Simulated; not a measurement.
## Optical response of a layer of SiSeS (model structure)

Wanted: the polarisability per area and the absorbance of a SiSeS (model structure) sheet. The structure is a model built here, which may or may not match a known phase.

Main program and level: unnamed code; DFT, PBE, plane-wave PAW, default files, scalar-relativistic, independent-particle optical response without local fields.

Report form: the programs' logs are mostly left out.

## (1) The structure

The cell holds 3 atoms: 1 Se, 1 S and 1 Si. Its edges and angles: a = 3.500 Å, b = 3.500 Å, c = 29.450 Å, α = 90.0°, β = 90.0°, γ = 120.0°. All Sn replaced by Si in a single layer of SnSeS. Vacuum lies along c. The height across the vacuum is the one that the program set for its solve, not the one typed.

Coordinates:

```cif
data_structure
_symmetry_space_group_name_H-M 'P 1'
_symmetry_Int_Tables_number 1
_cell_length_a 3.4999
_cell_length_b 3.4999
_cell_length_c 29.4502
_cell_angle_alpha 90.000
_cell_angle_beta 90.000
_cell_angle_gamma 120.000
_cell_volume 312.41
loop_
_atom_site_label
_atom_site_type_symbol
_atom_site_fract_x
_atom_site_fract_y
_atom_site_fract_z
_atom_site_occupancy
Se1 Se 0.00000 0.00000 0.37114 1
S2 S 0.66667 0.33333 0.27521 1
Si3 Si 0.33333 0.66667 0.32087 1
```

## (2) Relaxation

Spectra hang on bond lengths, so the cell is first brought to its minimum.

This step: DFT, PBE, plane-wave PAW, default files, scalar-relativistic, relaxation.

input.yaml reads:

```yaml
crystal:
  lattice:
    - [3.49988098, 0.0, 0.0]
    - [-1.7499405, 3.03098584, 0.0]
    - [0.0, 0.0, 19.0352208]
  atoms:
    - { symbol: Se, position: [0.0, 0.0, 0.57420692] }
    - { symbol: S, position: [0.66666667, 0.33333333, 0.42579308] }
    - { symbol: Si, position: [0.33333333, 0.66666667, 0.49643117] }
  periodic: [true, true, false]
kpoints:
  mp_grid: { grid: [9, 9, 1] }
scf:
  occupations: { method: fermi_dirac, width: 0.05 }
hamiltonian:
  xc: pbe
  pseudopotentials: { kind: paw }
output:
  forces: true
  stress: true
relax:
  f_tol: 0.02
  max_steps: 50
  cell: {}
```

The run is started by

```bash
dft run input.yaml --threads 4 --pin off --max-ram 8192MiB --backend cpu --events-out ev --progress --plain --runs-dir out
```

Run time: 17 s. Hardware: 4 threads of Intel Xeon Platinum 8259CL at 2.50GHz (Skylake/Cascade Lake), shared host; peak memory 0.62 GiB.

With the open boundary the program solves in a cell lengthened to 29.5 Å along the normal; volumes below are of that cell.

The steps of the relaxation:

```csv
step,energy less that of the first step (eV),largest force component (eV/Å),volume (Å³)
1,0.0000,0.7089,312.41
2,-0.0776,0.2537,303.28
3,-0.0887,0.0702,292.70
4,-0.0911,0.1168,296.05
5,-0.0914,0.0021,295.97
6*,-0.0912,0.0018,295.97
```

Relaxation steps marked * repeat the geometry before them on a plane-wave basis chosen anew for their cell, so energy and pressure can jump there.

The run keeps the 6 symmetry operations that it works with, so distortions that break them were not tested.

```csv
cell as run,before,after,change
a (Å),3.500,3.407,-2.7 %
b (Å),3.500,3.407,-2.7 %
```

The atoms that moved most (Å, along periodic axes as changes of fractional coordinates times the final cell, across vacuum about the mean position):

```csv
atom,dx,dy,dz,length
S2,0.000,0.000,0.036,0.036
Se1,0.000,0.000,-0.030,0.030
Si3,0.000,0.000,-0.006,0.006
```

Final coordinates:

```xyz
3
Lattice="3.4066 0.0000 0.0000 -1.7033 2.9502 0.0000 0.0000 0.0000 29.4502" Properties=species:S:1:pos:R:3
Se    0.0000    0.0000   10.8997
S     1.7033    0.9834    8.1411
Si    0.0000    1.9668    9.4441
```

The relaxation ends with a largest force component of 0.0018 eV/Å.

## (3) Ground state and bands

First the ground state: is it a metal or has it a gap?

This step: DFT, PBE, plane-wave PAW, default files, scalar-relativistic, ground state.

input.yaml reads:

```yaml
crystal:
  lattice:
    - [3.4065687497, 5.6e-09, 0.0]
    - [-1.7032843797, 2.9501750741, 0.0]
    - [0.0, 0.0, 29.4501804284]
  atoms:
    - { symbol: Se, position: [0.0, 0.0, 0.3701054386] }
    - { symbol: S, position: [0.6666666667, 0.3333333333, 0.2764358122] }
    - { symbol: Si, position: [0.3333333333, 0.6666666667, 0.3206819484] }
  periodic: [true, true, false]
kpoints:
  mp_grid: { grid: [9, 9, 1] }
  band_path:
    path:
      - [0.0, 0.0, 0.0]
      - [0.5, 0.0, 0.0]
      - [0.33333333, 0.33333333, 0.0]
      - [0.0, 0.0, 0.0]
    npoints: 20
scf:
  occupations: { method: fermi_dirac, width: 0.05 }
  n_extra_bands: 7
hamiltonian:
  xc: pbe
  pseudopotentials: { kind: paw }
output:
  forces: true
  stress: true
  populations: true
  write_bands: true
```

Run time: 7.1 s. Hardware: 4 threads; peak memory 0.67 GiB.

This step gave:

```
free energy                  : -7008.1968 eV
Fermi energy                 : -5.452 eV
gap by band count            : 0.7667 eV
electrons                    : 26
symmetry operations          : 6
gap on the path              : 0.6801 eV
least direct gap on the path : 1.410 eV
```

There is a gap, 0.68 eV on the path, so no carriers' term is needed.

The electronic bands at the labelled points (eV, zero at the Fermi level; v1 is the highest filled band, c1 the lowest empty one):

```csv
point,v4,v3,v2,v1,c1,c2,c3,c4
Γ,-1.60,-1.60,-0.43,-0.43,2.23,3.49,4.14,4.14
halfway,-3.07,-2.87,-1.60,-0.65,1.74,4.35,5.22,5.38
M,-3.61,-3.27,-1.68,-1.11,0.29,4.00,4.63,5.45
halfway,-4.80,-3.68,-1.87,-1.53,1.58,4.89,5.26,5.61
K,-5.20,-4.89,-1.82,-1.62,1.95,5.33,5.52,6.49
halfway,-4.33,-2.47,-1.92,-1.16,2.50,4.42,5.24,5.76
Γ,-1.60,-1.60,-0.43,-0.43,2.23,3.49,4.14,4.14
```

## (4) Spectrum

With the density converged, the vertical transitions are summed over the zone.

This step: DFT, PBE, plane-wave PAW, default files, scalar-relativistic, independent-particle optical response without local fields.

input.yaml, the sections that differ from step 3:

```yaml
kpoints:
  mp_grid: { grid: [9, 9, 1] }
scf:
  occupations: { method: fixed }
output:
  optics:
    e_range: [0, 15]
    de: 0.05
    sigma: 0.1
    nscf_kmesh: { grid: [18, 18, 1] }
    bands: { spectra_wanted_up_to: 15 }
# crystal, hamiltonian: as in step 3
```

Wall time 45 s (4 threads); peak memory 1.4 GiB.

This step gave:

| Quantity | Value |
| --- | --- |
| static polarisability along x | 4.393 Å |
| onset (0.5 % absorbance, or the direct gap if higher) | 1.420 eV |
| strongest absorbance peak | 5.161 eV |
| peak absorbance | 25.53 % |
| least direct gap on the mesh | 1.410 eV |
| bands summed | 64 |
| spectra valid up to | 21.47 eV |
| program's estimate of the k-sum error in Im epsilon | 0.04 % |
| electrons in the f-sum | 14.57 |

The absorbance of the free sheet, E ∥ x or y has structure finer than the step of the table below, so its rows give means over 0.5 eV, whole bins alone (the curve runs from 0 to 15 eV). Peaks (eV: height): 4.55: 22.8, 5.15: 25.5, 5.80: 24.2.

Absorbance of the free sheet, E ∥ x or y against photon energy; means over each step:

```csv
photon energy (eV),"absorbance of the free sheet, E ∥ x or y (%)"
1.0,6.0e-4
1.5,0.630
2.0,1.27
2.5,1.94
3.0,2.65
3.5,3.88
4.0,13.7
4.5,20.2
5.0,20.0
5.5,19.6
6.0,21.8
6.5,18.8
7.0,16.7
7.5,13.7
8.0,13.0
8.5,10.6
9.0,8.35
9.5,7.96
10.0,5.89
10.5,4.47
11.0,4.52
11.5,3.98
12.0,4.45
12.5,4.56
13.0,3.96
13.5,3.57
14.0,3.75
14.5,3.44
```

The Im polarisability per area, E ∥ x or y by photon energy; read off at these points:

```csv
photon energy (eV),"Im polarisability per area, E ∥ x or y (Å)"
1.000,0
1.250,0.0120
1.500,0.878
1.750,0.857
2.000,0.967
2.250,1.22
2.500,1.14
2.750,1.52
3.000,1.40
3.250,1.49
3.450,2.63
3.500,2.38
3.750,1.38
4.000,7.25
4.250,9.91
4.500,10.4
4.550,10.5
4.750,6.49
5.000,7.20
5.150,10.8
5.250,8.91
5.500,5.91
5.750,8.87
5.800,8.87
6.000,6.99
6.250,6.91
6.500,5.83
6.750,4.59
7.000,4.65
7.250,3.91
7.500,3.55
7.750,2.79
8.000,3.21
8.250,2.77
8.500,2.18
8.750,1.72
9.000,1.58
9.250,1.57
9.500,1.45
9.750,1.26
10.000,0.985
10.250,0.763
10.500,0.705
10.750,0.660
11.000,0.676
11.250,0.662
11.500,0.528
11.750,0.588
12.000,0.634
12.250,0.607
12.500,0.595
12.750,0.591
13.000,0.484
13.250,0.443
13.500,0.439
13.750,0.439
14.000,0.440
14.250,0.406
14.500,0.385
14.750,0.351
15.000,0.304
```

Table of Re polarisability per area, E ∥ x or y by photon energy:

photon energy (eV), Re polarisability per area, E ∥ x or y (Å) and a bar from the least value:
```
      0.0        4.4 #################
      0.5        4.5 #################
      1.0        4.7 ##################
      1.5        5.4 ####################
      2.0        5.3 ###################
      2.5        5.3 ###################
      3.0        5.7 ####################
      3.5        6.1 #####################
      4.0        9.8 ##############################
      4.5        4.2 #################
      5.0        3.9 ################
      5.5        1.2 ##########
      6.0       -1.9 ##
      6.5       -2.6 #
      7.0       -2.2 ##
      7.5       -2.7 #
      8.0       -2.2 ##
      8.5       -2.9 
      9.0       -2.2 ##
      9.5       -2.1 ##
     10.0       -2.1 ##
     10.5       -1.7 ###
     11.0       -1.4 ####
     11.5       -1.3 ####
     12.0       -1.1 ####
     12.5       -1.1 ####
     13.0       -1.1 ####
     13.5       -1.0 #####
     14.0       -1.0 #####
     14.5       -0.9 #####
     15.0       -0.9 #####
```

## (5) Static response with local fields

A static field by perturbation theory: the induced potential is included, and the Born charges come with it.

This step: DFT, PBE, plane-wave PAW, default files, scalar-relativistic, static field response by perturbation theory with local fields.

Edit input.yaml of step 4 so:

```diff
@@ -17,8 +17,2 @@
   pseudopotentials: { kind: paw }
-output:
-  optics:
-    e_range: [0, 15]
-    de: 0.05
-    sigma: 0.1
-    nscf_kmesh: { grid: [18, 18, 1] }
-    bands: { spectra_wanted_up_to: 15 }
+dielectric: {}
```

The job ended after 44 s (4 threads; peak memory 1.1 GiB; 2.6 min of CPU time).

This step gave:

| Quantity | Value |
| --- | --- |
| static polarisability along x | 4.061 Å |

Polarisability per area with local fields (Å):

```
4.06 0.00 0.00
0.00 4.06 0.00
0.00 0.00 0.38
```

Diagonal elements. Born, by row:

```csv
atom,Z*xx (e),Z*yy (e),Z*zz (e)
Se1,-2.145,-2.145,-0.119
S2,-2.154,-2.154,-0.151
Si3,4.299,4.299,0.269
```

The principal values of the polarisability per area with local fields are 0.38, 4.06 and 4.06 Å.

## (6) Outcome

```
gap on the path                                                   : 0.680 eV
least direct gap on the path                                      : 1.41 eV
static polarisability along x                                     : 4.39 Å
onset (0.5 % absorbance, or the direct gap if higher)             : 1.42 eV
strongest absorbance peak                                         : 5.16 eV
peak absorbance                                                   : 25.5 %
static polarisability along x (static response with local fields) : 4.06 Å
```

In words: At this level (PBE, independent particles) the SiSeS sheet has a static in-plane polarisability of 4.39 Å (4.06 Å with local fields) and absorbs 1.7 % of green light at normal incidence. The gap is indirect (0.68 eV), so absorption without phonons can begin only at the direct gap of 1.41 eV. In the base run the highest peak of the absorbance is 25.5 % of normally incident light, at 5.16 eV (E ∥ x, up to 15 eV). With local fields and the functional's kernel the static response is 4.06 against 4.39 for independent particles (-8 %). In the base spectrum excitons and phonon-assisted transitions are missing, and so are local fields; PBE gaps are as a rule too small, which pulls the onset down and the polarisability up. In the base run ε includes the program's bounded estimate of what the bands above those summed add. In the base run the cell is 29.5 Å high, and the in-plane polarisability is (ε − 1) times that height over 4π; a run in another cell uses its own height.

[Logs are printed without paths, hosts, clocks, repeated set-up lines and the standing remarks that a program may print on its own settings, such as how far it seeks lower states.]

[Hosts, paths, dates, database ids (printed as entryN), source tags and the programs' standing remarks are cut or masked in the printed files.]
